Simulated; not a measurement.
**SiC (P6_3mc): Zr_Si, q = −1**

Wanted: the geometry of Zr_Si at charge −1 in SiC (P6_3mc), and the states that it brings. We take a cell of 108 host atoms with 1 Si taken out and 1 Zr put in.

Main program and level: unnamed code; plane-wave PAW DFT, r2SCAN; relaxation and single points of a defect supercell at fixed charge in a uniform background.

**1. The starting structure**

The cell holds 108 atoms: 53 Si, 54 C and 1 Zr. Cell: a = 9.236 Å, b = 9.236 Å, c = 15.108 Å, α = 90.0°, β = 90.0°, γ = 120.0°. It derives from SiC (space group P6_3mc). Nearest the centre at fractional (0.667, 0.667, 0.500): Zr101 at 0.00 Å, C71 at 1.89 Å, C107 at 1.89 Å, C59 at 1.89 Å, C104 at 1.89 Å, Si77 at 3.08 Å, Si53 at 3.08 Å, Si5 at 3.08 Å. The cell carries charge −1.

Known beforehand: the electronic dielectric constant, (7.09, 7.09, 7.35), and the static one, (10.43, 10.43, 10.95), computed on the host (DFPT, PBEsol, on the r2SCAN cell), and a cell off the functional's own equilibrium shifts the ionic part.

The cell's shortest repeat is 9.2 Å.

The run is spin-polarised, with the moment locked to 1 μB.

**2. Relaxing the atoms, r2SCAN**

Random displacements of about 0.05 Å break the site symmetry at the start, so that the relaxation can reach a distorted minimum if there is one. Forces are taken at one point at (¼, ¼, ¼). The cell holds 1 electron more than the neutral one, with a uniform background that keeps it neutral on the whole. The electron count is odd, so at least one spin is unpaired; this run locks the moment at 1 μB.

qm1_M1.relax/input.yaml

```yaml
crystal:
  lattice:
    - [3.07866498, 0.0, 0.0]
    - [-1.53933249, 2.66620208, 0.0]
    - [0.0, 0.0, 15.1078644]
  atoms:
    - { symbol: Si, position: [0.33333333, 0.66666667, 0.8329854] }
    - { symbol: Si, position: [0.66666667, 0.33333333, 0.3329854] }
    - { symbol: Si, position: [0.66666667, 0.33333333, 0.66650102] }
    - { symbol: Si, position: [0.33333333, 0.66666667, 0.16650102] }
    - { symbol: Si, position: [0.0, 0.0, 0.49972248] }
    - { symbol: Si, position: [0.0, 0.0, 0.99972248] }
    - { symbol: C, position: [0.0, 0.0, 0.87436694] }
    - { symbol: C, position: [0.0, 0.0, 0.37436694] }
    - { symbol: C, position: [0.33333333, 0.66666667, 0.70799668] }
    - { symbol: C, position: [0.66666667, 0.33333333, 0.20799668] }
    - { symbol: C, position: [0.66666667, 0.33333333, 0.54152848] }
    - { symbol: C, position: [0.33333333, 0.66666667, 0.04152848] }
  supercell: [3, 3, 1]
  defects: [{ substitution: { at: 100, symbol: Zr } }]
total_charge: -1
basis:
  ecutwfc: 500
  xc_grid: 2
hamiltonian:
  xc: r2scan
  pseudopotentials: { kind: paw, paw: { folder: soft_1 } }
kpoints:
  mp_grid: { grid: [1, 1, 1], shift: [0.25, 0.25, 0.25] }
magnetization:
  spin_polarized: true
  initial_magnetization: 1
  spin_locking: { lock_magnetization: hard }
scf:
  occupations: { method: fixed }
  max_iter: 80
output:
  forces: true
  charged_corrections:
    epsilon: [7.09, 7.09, 7.35]
    static_epsilon: [10.43, 10.43, 10.95]
relax:
  f_tol: 0.02
  max_steps: 80
  random_displacement: { amplitude: 0.05, seed: 2337 }
checkpoint:
  write: "../qm1_M1.relax.run"
  compress: false
  write_wavefunctions: true
  write_every: 100000
```

On the command line:

```console
$ dft run input.yaml --threads 4 --pin off --max-ram 15073MiB --backend cpu --events-out ev --progress --plain --runs-dir out
```

Numbers of over 12 decimals in the logs are rounded to 6 here.

The log of the run:

```text
[... repeated set-up lines and file paths are left out, and long positions are rounded to six places ...]
Warning: This run holds its total moment fixed (magnetization.spin_locking.lock_magnetization: hard) and mixes its density by anderson or broyden (scf.mixing.algorithm, typed or taken by auto). [...]
Engine: dft, aarch64-unknown-linux-gnu
Pseudopotentials: kind: paw
Pseudopotential: Si, paw, valence charge 4, recommended cutoff 500 eV (meta_gga), soft_1/Si.paw
Pseudopotential: C, paw, valence charge 4, recommended cutoff 500 eV (meta_gga), soft_1/C.paw
Pseudopotential: Zr, paw, valence charge 12, recommended cutoff 500 eV (meta_gga), soft_1/Zr.paw
Functional definition: r2SCAN
  parameter k0 = 0.174
  parameter k1 = 0.065
  parameter a1 = 4.9479
  exchange = r2scan_x(k0 = k0, k1 = k1, a1 = a1)
  correlation = r2scan_c
Crystal: 108 atoms, lattice volume = 1116.095 Å³
Basis set: ecut = 500 eV, 28399 PW (Γ), exchange–correlation on 144×144×240 points (8 copies of the dense FFT grid, shifted against one another)
Bands: 329, of which v1, the nominal top of the filled ones, is band 221 counted from 1 (220 counted from 0)
Symmetry: 1 space group operations
k-points: 1
Non-local potential: Si, projectors of the file, l = 0: 2, l = 1: 2, l = 2: 1
Non-local potential: C, projectors of the file, l = 0: 2, l = 1: 2, l = 2: 1
Non-local potential: Zr, projectors of the file, l = 0: 3, l = 1: 2, l = 2: 2, l = 3: 1
PAW form: soft (Blöchl's): semilocal exchange-correlation on the pseudo side does not see the compensation charge
PAW frozen core: Si, regenerated for the run's functional (the file was generated under x = pbe(κ = 0.804, μ = 0.219515), c = pbe(β = 0.066725))
PAW frozen core: C, regenerated for the run's functional (the file was generated under x = pbe(κ = 0.804, μ = 0.219515), c = pbe(β = 0.066725))
PAW frozen core: Zr, regenerated for the run's functional (the file was generated under x = pbe(κ = 0.804, μ = 0.219515), c = pbe(β = 0.066725))
PAW one-centre angular grid: Si, 302 points (default); XC on 160 Gauss nodes
PAW one-centre angular grid: C, 302 points (default); XC on 219 of its mesh's 2255 points in the sphere
PAW one-centre angular grid: Zr, 590 points (default); XC on 160 Gauss nodes
Initial density: superposition of atomic densities (chi_scale 0.1, normalization cell, long waves kept (reshape's long-wave potential 0.57 eV rms))
Starting moments: Σ|m| = 1 μB on 108 of 108 sites
Initial wavefunctions: pseudopotential atomic-orbital guess
Functional: x = r2scan, c = r2scan; τ floored in thin density (d = 2e-4 eV/Å³)
SCF iter   1: F=—  HF=-51751.243573 eV  |F-HF|=—  |Δ(HF+E_count)|=         —  Δρ=7.27e-2 (↑7.27e-2 ↓7.23e-2)  dr2=3.24e2  dr2_τ=7.75e0  dr2_m=1.39e-1  M=1.000 μB ∫|m|=1.015 μB  β_m=1.20  ethr=3.10e-3  ⟨swp⟩=5.0  Hψ=2238  notcnv=0  defer=210
preconditioner: auto → Resta (q_TF=auto, 2.337 Å⁻¹)  ε∞=3.9  [insulator: Δε(μ)=0.091 eV  Ē_g=13.556 eV  n_scr=244 (ndim 8)  ℏωp=23.1 eV  f_vac=0.000  ε∞_Penn≈3.9]
spin=Collinear: Resta preconditioning applied to the charge; magnetization (m = ρ↑ − ρ↓) channel mixes plain (no charge-response kernel on spin).
SCF iter   2: F=—  HF=-51688.865267 eV  |F-HF|=—  |Δ(HF+E_count)|=    6.24e1  Δρ=4.26e-2 (↑4.22e-2 ↓4.26e-2)  dr2=1.07e2  dr2_τ=4.00e-1  dr2_m=1.33e-2  M=1.000 μB ∫|m|=1.096 μB  β_m=1.20  ethr=3.10e-3  ⟨swp⟩=3.0  Hψ=1137  notcnv=0  defer=208  κ⁻¹=1.0e0(r=1)
SCF iter   3: F=—  HF=-51669.425112 eV  |F-HF|=—  |Δ(HF+E_count)|=    1.94e1  Δρ=1.61e-2 (↑1.61e-2 ↓1.58e-2)  dr2=8.12e0  dr2_τ=4.65e-2  dr2_m=5.65e-2  M=1.000 μB ∫|m|=1.337 μB  β_m=1.20  ethr=3.10e-3  ⟨swp⟩=3.5  Hψ=1363  notcnv=0  defer=211  κ⁻¹=6.2e-2(r=2)
SCF iter   4: F=—  HF=-51670.172176 eV  |F-HF|=—  |Δ(HF+E_count)|=   7.47e-1  Δρ=1.13e-2 (↑1.12e-2 ↓1.13e-2)  dr2=3.60e0  dr2_τ=1.81e-2  dr2_m=2.51e-3  M=1.000 μB ∫|m|=1.206 μB  β_m=1.20  ethr=1.84e-3  ⟨swp⟩=2.0  Hψ=892  notcnv=0  defer=212  κ⁻¹=5.8e-3(r=3)
SCF iter   5: F=—  HF=-51670.687900 eV  |F-HF|=—  |Δ(HF+E_count)|=   5.16e-1  Δρ=3.51e-3 (↑3.45e-3 ↓3.51e-3)  dr2=3.79e-1  dr2_τ=2.49e-3  dr2_m=4.66e-3  M=1.000 μB ∫|m|=1.174 μB  β_m=1.20  ethr=8.17e-4  ⟨swp⟩=4.0  Hψ=902  notcnv=0  defer=212  κ⁻¹=8.4e-4(r=4)
SCF iter   6: F=—  HF=-51670.752674 eV  |F-HF|=—  |Δ(HF+E_count)|=   6.48e-2  Δρ=1.52e-3 (↑1.52e-3 ↓1.42e-3)  dr2=8.18e-2  dr2_τ=4.50e-4  dr2_m=9.52e-4  M=1.000 μB ∫|m|=1.149 μB  β_m=1.20  ethr=8.58e-5  ⟨swp⟩=2.0  Hψ=680  notcnv=0  defer=212  κ⁻¹=4.7e-4(r=5)
SCF iter   7: F=—  HF=-51670.760309 eV  |F-HF|=—  |Δ(HF+E_count)|=   7.63e-3  Δρ=4.90e-4 (↑4.71e-4 ↓4.90e-4)  dr2=6.42e-3  dr2_τ=6.57e-5  dr2_m=8.99e-5  M=1.000 μB ∫|m|=1.150 μB  β_m=1.20  ethr=1.85e-5  ⟨swp⟩=4.0  Hψ=899  notcnv=0  defer=213  κ⁻¹=5.1e-5(r=6)
SCF iter   8: F=—  HF=-51670.761555 eV  |F-HF|=—  |Δ(HF+E_count)|=   1.25e-3  Δρ=3.38e-4 (↑3.37e-4 ↓3.38e-4)  dr2=2.62e-3  dr2_τ=2.19e-5  dr2_m=7.26e-6  M=1.000 μB ∫|m|=1.145 μB  β_m=1.20  ethr=1.45e-6  ⟨swp⟩=2.5  Hψ=1102  notcnv=0  defer=213  κ⁻¹=6.3e-6(r=7)
SCF iter   9: F=—  HF=-51670.762405 eV  |F-HF|=—  |Δ(HF+E_count)|=   8.50e-4  Δρ=1.55e-4 (↑1.55e-4 ↓1.54e-4)  dr2=5.68e-4  dr2_τ=4.52e-6  dr2_m=3.37e-6  M=1.000 μB ∫|m|=1.143 μB  β_m=1.20  ethr=5.95e-7  ⟨swp⟩=2.0  Hψ=889  notcnv=0  defer=213  κ⁻¹=1.6e-6(r=8)
SCF iter  10: F=—  HF=-51670.762726 eV  |F-HF|=—  |Δ(HF+E_count)|=   3.21e-4  Δρ=2.93e-5 (↑2.87e-5 ↓2.93e-5)  dr2=3.61e-5  dr2_τ=1.81e-7  dr2_m=5.37e-7  M=1.000 μB ∫|m|=1.143 μB  β_m=1.20  ethr=1.29e-7  ⟨swp⟩=2.5  Hψ=962  notcnv=0  defer=213  κ⁻¹=3.8e-7(r=8)
SCF iter  11: F=—  HF=-51670.762731 eV  |F-HF|=—  |Δ(HF+E_count)|=   5.24e-6  Δρ=1.70e-5 (↑1.70e-5 ↓1.70e-5)  dr2=1.06e-5  dr2_τ=6.32e-8  dr2_m=7.79e-8  M=1.000 μB ∫|m|=1.143 μB  β_m=1.20  ethr=2.27e-9  ⟨swp⟩=4.0  Hψ=1795  notcnv=0  κ⁻¹=2.1e-6(r=8)
SCF iter  12: F=-51670.762729 eV  HF=-51670.762729 eV  |F-HF|=6.27e-7  |Δ(HF+E_count)|=   2.24e-6  Δρ=7.71e-6 (↑7.67e-6 ↓7.71e-6)  dr2=2.08e-6  dr2_τ=1.27e-8  dr2_m=2.75e-8  M=1.000 μB ∫|m|=1.144 μB  ethr=2.27e-9  ⟨swp⟩=3.5  Hψ=1549  notcnv=0
SCF 1 converged in 12 iterations: F = -51670.762729 eV  dr2 = 2.08e-6
  greatest PAW one-centre occupation: 1.008 electrons in one spin orbital (limit 2), on the Zr atom at site 100 (counted from 0), in its partial waves of l = 0
relax step   1: F+E_penalty+E_count = -51670.76272857 eV  Δ(F+E_penalty+E_count) = +0.000e0 eV  max|allowed force component| = 1.049e1 eV/Å  Δτ_max = 0.0000 Å  (12 SCF iters, dr2 threshold 1.00e-5 eV, accepted)
[... the SCF cycles and remarks between the steps are left out from here to the last step ...]
[...]
SCF iter   4: F=—  HF=-51677.430637 eV  |F-HF|=—  |Δ(HF+E_count)|=   2.77e-5  Δρ=2.43e-5 (↑2.22e-5 ↓2.43e-5)  dr2=2.16e-5  dr2_τ=7.83e-8  dr2_m=1.19e-7  M=1.000 μB ∫|m|=1.142 μB  β_m=1.20  ethr=3.67e-8  ⟨swp⟩=2.0  Hψ=785  notcnv=0  defer=208  κ⁻¹=2.4e-2(r=3)
SCF iter   5: F=—  HF=-51677.430171 eV  |F-HF|=—  |Δ(HF+E_count)|=   4.66e-4  Δρ=1.09e-5 (↑1.05e-5 ↓1.09e-5)  dr2=4.24e-6  dr2_τ=1.94e-8  dr2_m=1.20e-8  M=1.000 μB ∫|m|=1.143 μB  β_m=1.20  ethr=4.91e-9  ⟨swp⟩=2.5  Hψ=888  notcnv=0  defer=208  κ⁻¹=1.9e-3(r=4)
SCF iter   6: F=—  HF=-51677.430171 eV  |F-HF|=—  |Δ(HF+E_count)|=   9.15e-7  Δρ=4.22e-6 (↑4.22e-6 ↓4.07e-6)  dr2=5.98e-7  dr2_τ=3.09e-9  dr2_m=8.31e-9  M=1.000 μB ∫|m|=1.142 μB  β_m=1.20  ethr=9.61e-10  ⟨swp⟩=2.0  Hψ=887  notcnv=0  defer=208  κ⁻¹=1.2e-4(r=5)
SCF iter   7: F=—  HF=-51677.430172 eV  |F-HF|=—  |Δ(HF+E_count)|=   1.55e-7  Δρ=2.33e-6 (↑2.33e-6 ↓2.26e-6)  dr2=1.56e-7  dr2_τ=8.77e-10  dr2_m=2.44e-9  M=1.000 μB ∫|m|=1.142 μB  β_m=1.20  ethr=1.36e-10  ⟨swp⟩=2.5  Hψ=827  notcnv=0  defer=208  κ⁻¹=1.0e-4(r=6)
SCF iter   8: F=—  HF=-51677.430172 eV  |F-HF|=—  |Δ(HF+E_count)|=   7.55e-8  Δρ=8.31e-7 (↑7.56e-7 ↓8.31e-7)  dr2=3.68e-8  dr2_τ=1.30e-10  dr2_m=7.78e-10  M=1.000 μB ∫|m|=1.142 μB  β_m=1.20  ethr=2.27e-11  ⟨swp⟩=4.0  Hψ=1559  notcnv=0  κ⁻¹=1.9e-5(r=7)
SCF iter   9: F=-51677.430172 eV  HF=-51677.430172 eV  |F-HF|=1.01e-9  |Δ(HF+E_count)|=   4.31e-9  Δρ=4.98e-7 (↑4.98e-7 ↓4.73e-7)  dr2=8.58e-9  dr2_τ=4.11e-11  dr2_m=1.42e-10  M=1.000 μB ∫|m|=1.142 μB  ethr=8.34e-12  ⟨swp⟩=3.0  Hψ=1355  notcnv=0
SCF 5 converged in 9 iterations: F = -51677.430172 eV  dr2 = 8.58e-9
relax step   5: F+E_penalty+E_count = -51677.43017170 eV  Δ(F+E_penalty+E_count) = -1.003e-3 eV  max|allowed force component| = 1.722e-2 eV/Å  Δτ_max = 0.0046 Å  (9 SCF iters, accepted)
NSCF: frozen V_eff on 1 k-points
the band table was solved once a step of the walk had ended and its energy, with any forces and stress, was formed, with the checks that follow a solve (3488 applications of the Hamiltonian). They found nothing against the state; [...]
iter 1 solved again at ethr=1.95e-12 eV; its pass at ethr=3.10e-3 eV (dr2=8.60e-9 eV) is discarded
SCF iter   1: F=—  HF=-51677.430172 eV  |F-HF|=—  |Δ(HF+E_count)|=         —  Δρ=4.98e-7 (↑4.98e-7 ↓4.72e-7)  dr2=8.55e-9  dr2_τ=4.12e-11  dr2_m=1.40e-10  M=1.000 μB ∫|m|=1.142 μB  β_m=1.20  ethr=1.95e-12  ⟨swp⟩=2.0  Hψ=2241  notcnv=0
SCF iter   2: F=-51677.430172 eV  HF=-51677.430172 eV  |F-HF|=1.68e-9  |Δ(HF+E_count)|=  7.06e-10  Δρ=3.62e-7 (↑3.56e-7 ↓3.62e-7)  dr2=4.67e-9  dr2_τ=2.03e-11  dr2_m=9.91e-12  M=1.000 μB ∫|m|=1.142 μB  ethr=1.94e-12  ⟨swp⟩=2.0  Hψ=1106  notcnv=0
SCF 6 converged in 2 iterations: F = -51677.430172 eV  dr2 = 4.67e-9
NSCF: frozen V_eff on 1 k-points
the band table was solved once a step of the walk had ended and its energy, with any forces and stress, was formed, with the checks that follow a solve (2113 applications of the Hamiltonian). They found nothing against the state; [...]
SCF converged after 2 iterations
Stability not checked: this state was not tested for a lower state beside it, because the mixer in use, unlike msr1, does not test its closes by its own steps (another_mixer; see scf.mixing.algorithm and scf.lower_state_search)
Magnetization: 1.0000 μB (221.0000 up, 220.0000 down)
Absolute magnetization: 1.1462 μB (∫|ρ↑−ρ↓|, with the PAW one-centre terms)
Spin contamination: 0.0009 ħ² per cell (⟨S²⟩ above its minimum at these occupations)
Per-site moments (μB) at R_I (Å): [(0.00119318, 0.776115), (0.00128232, 0.775345), (0.00297994, 0.775875), [... 105 left out ...]
Free energy (F): -51677.430172 eV
Harris-Foulkes:  -51677.430172 eV  (|F-HF|=1.68e-9)
Internal energy: -51677.430172 eV  (E = F + TS)
E sigma→0 (E₀):  -51677.430172 eV
Fermi energy:    12.194898 (↑ 12.194898, ↓ 9.373475) eV
--- Per-component energies (eV) ---
  E_band       = 1285.552278
  E_kinetic    = 7525.690375
  E_local      = -6026.369830  (includes V_loc(G=0)·N_el)
  E_nonlocal   = 2440.085820
  E_hartree    = 2090.021482
  E_xc         = -5591.913416
  E_vxc        = -6538.842961  (∫ρ·V_xc dr)
  E_paw        = -35940.230178  (= ΣΔE_a)
  E_vpaw       = -602.316839  (= ΣTr[D̂ρ^β])
  E_aug_tail   = 0.000774  (compensation charges beyond the density's cutoff)
  E_vtau       = 307.262190  (kinetic-family band-sum trace: ∫τ·v_τ [+ j·A + Jᵃ·Aᵃ] dr)
  E_ewald      = -16169.161714
  E_core_change = -5.553486  (= ΣΔE_core)
  E_smearing   = -0.000000  (= −TS)
  E_closure    = -0.000000  (closes the sum)
  E_deformation_potential = -18.317733  (in the stress; not in F)
  Σ components = -51677.430172   (vs F -51677.430172, Δ=0.00e0)
--- Forces (eV/Å), atoms counted from 1 ---
  atom   1  Si    -0.00207138     0.00014349    -0.00332527
  atom   2  Si     0.00001440    -0.00037019    -0.00334112
  [... 2 atoms left out ...]
  atom   5  Si     0.00338092     0.00064936     0.00739493
  [... 47 atoms left out ...]
  atom  53  Si     0.00748514    -0.00633031     0.00768694
  [... 5 atoms left out ...]
  atom  59  C      0.00302272    -0.01724048    -0.00467992
  [... 5 atoms left out ...]
  atom  65  Si    -0.00652183     0.00203625     0.00471266
  [... 5 atoms left out ...]
  atom  71  C      0.00292487     0.00715003    -0.00431673
  [... 5 atoms left out ...]
  atom  77  Si    -0.00603103    -0.00544275     0.00178156
  [... 11 atoms left out ...]
  atom  89  Si    -0.00779495     0.00175410     0.00142156
  [... 11 atoms left out ...]
  atom 101  Zr    -0.00801162     0.01153540     0.00276264
  [... 2 atoms left out ...]
  atom 104  C      0.00616859     0.00622652     0.00159918
  [... 2 atoms left out ...]
  atom 107  C     -0.01001499    -0.00823140    -0.00715007
  [... 1 atom left out ...]
  max |Σ_I F_I| component: 6.18e-2 eV/Å
--- Charged-cell corrections in eV (Makov–Payne, q = -1.000 e, ε = [10.430, 10.430, 10.950]) ---
  F (periodic)     = -51677.430172  (uncorrected; the corrections below are reported, never added to it)
  E_corr1          = +0.166523  (monopole, q²α_M/2ε̄L, of the cell on which ε is isotropic)
  F Makov-Payne    = -51677.263649  (F + E_corr1; no measured alignment; for a localised charge, not one spread in a band: unchecked)
  no potential alignment in this run, which stands beside a crystal: run the host's input off dft write-host-input, and read the two finished runs by dft place-levels (neither reads a slab, a wire or a sheet, whose cell leaves a vacuum)
--- Band table (eV) ---
  k-point 0 ↑: bands = ["-39.2218", "-16.8881", "-16.8603", "-16.8300", [... 321 left out ...] "18.2620", "18.2705", "18.3186", "18.3439"]
  k-point 0 ↓: bands = ["-39.1792", "-16.8561", "-16.8090", "-16.7677", [... 321 left out ...] "18.2790", "18.2899", "18.3354", "18.3636"]
--- Relaxed structure (5 steps of the walk, 5 accepted, 0 SCFs on fresh bases) ---
  F+E_penalty+E_count = -51677.43017170 eV   max|allowed force component| = 1.722e-2 eV/Å
  atoms:
    - { symbol: Si, position: [0.111210, 0.220780, 0.832668] }
    - { symbol: Si, position: [0.221654, 0.111818, 0.332495] }
    [... 2 atoms left out ...]
    - { symbol: Si, position: [0.002880, 0.001705, 0.500500] }
    [... 47 atoms left out ...]
    - { symbol: Si, position: [0.331107, 0.329711, 0.500513] }
    [... 5 atoms left out ...]
    - { symbol: C, position: [0.544294, 0.421701, 0.546752] }
    [... 5 atoms left out ...]
    - { symbol: Si, position: [0.329924, 0.668664, 0.500439] }
    [... 5 atoms left out ...]
    - { symbol: C, position: [0.542428, 0.790732, 0.547436] }
    [... 5 atoms left out ...]
    - { symbol: Si, position: [0.664380, 0.003022, 0.500428] }
    [... 11 atoms left out ...]
    - { symbol: Si, position: [0.664622, 0.331226, 0.500103] }
    [... 11 atoms left out ...]
    - { symbol: Zr, position: [0.663245, 0.668086, 0.497881] }
    [... 2 atoms left out ...]
    - { symbol: C, position: [0.666050, 0.668008, 0.358826] }
    [... 2 atoms left out ...]
    - { symbol: C, position: [0.910140, 0.788192, 0.546638] }
    [... 1 atom left out ...]
```

Wall time 8.3 min (4 threads of Arm Neoverse V1, shared host); peak memory 5.4 GiB; 33 min of CPU time.

Step by step:

```
step  energy less that of the first step (eV)  largest force component (eV/Å)
   1                                   0.0000                         10.4918
   2                                  -5.7394                          2.4275
   3                                  -6.6501                          0.2525
   4                                  -6.6664                          0.0410
   5                                  -6.6674                          0.0172
```

The atoms that moved most (Å, from the sites as typed, ahead of the random displacement, the mean shift of all atoms taken out):

| atom | dx | dy | dz | length |
| --- | --- | --- | --- | --- |
| C104 | -0.010 | 0.013 | -0.233 | 0.233 |
| C71 | -0.179 | 0.106 | 0.091 | 0.227 |
| C59 | 0.003 | -0.180 | 0.081 | 0.197 |
| C107 | 0.150 | 0.085 | 0.079 | 0.190 |
| Si62 | -0.025 | 0.021 | -0.058 | 0.066 |
| Si98 | 0.010 | 0.018 | -0.056 | 0.060 |
| Si50 | -0.006 | -0.010 | -0.057 | 0.058 |
| Si63 | -0.024 | 0.015 | 0.038 | 0.047 |

The largest force component ends at 0.0172 eV/Å, within the tolerance of 0.02 eV/Å. The energy fell by 6.67 eV, counted from the randomly displaced start.

Neighbours of Zr101 at the end:

| atom | distance (Å) |
| --- | --- |
| C71 | 2.086 |
| C104 | 2.101 |
| C59 | 2.105 |
| C107 | 2.108 |
| Si65 | 3.081 |
| Si77 | 3.088 |
| Si53 | 3.097 |
| Si62 | 3.106 |
| Si5 | 3.110 |
| Si89 | 3.118 |
| Si50 | 3.122 |
| Si29 | 3.123 |
| Si63 | 3.130 |
| Si98 | 3.133 |
| Si51 | 3.148 |
| Si99 | 3.152 |

[end of part 1 of 3]

[Logs are printed without paths, hosts, clocks, repeated set-up lines and the standing remarks that a program may print on its own settings, such as how far it seeks lower states.]

[Hosts, paths, dates, database ids (printed as entryN), source tags and the programs' standing remarks are cut or masked in the printed files.]

[A defect's name tells the site on which it was built; relaxed atoms can leave that site.]

[For some hosts the program warned that the k-mesh of the response run may be too coarse for force constants and the static dielectric constant; such warnings are not shown here.]
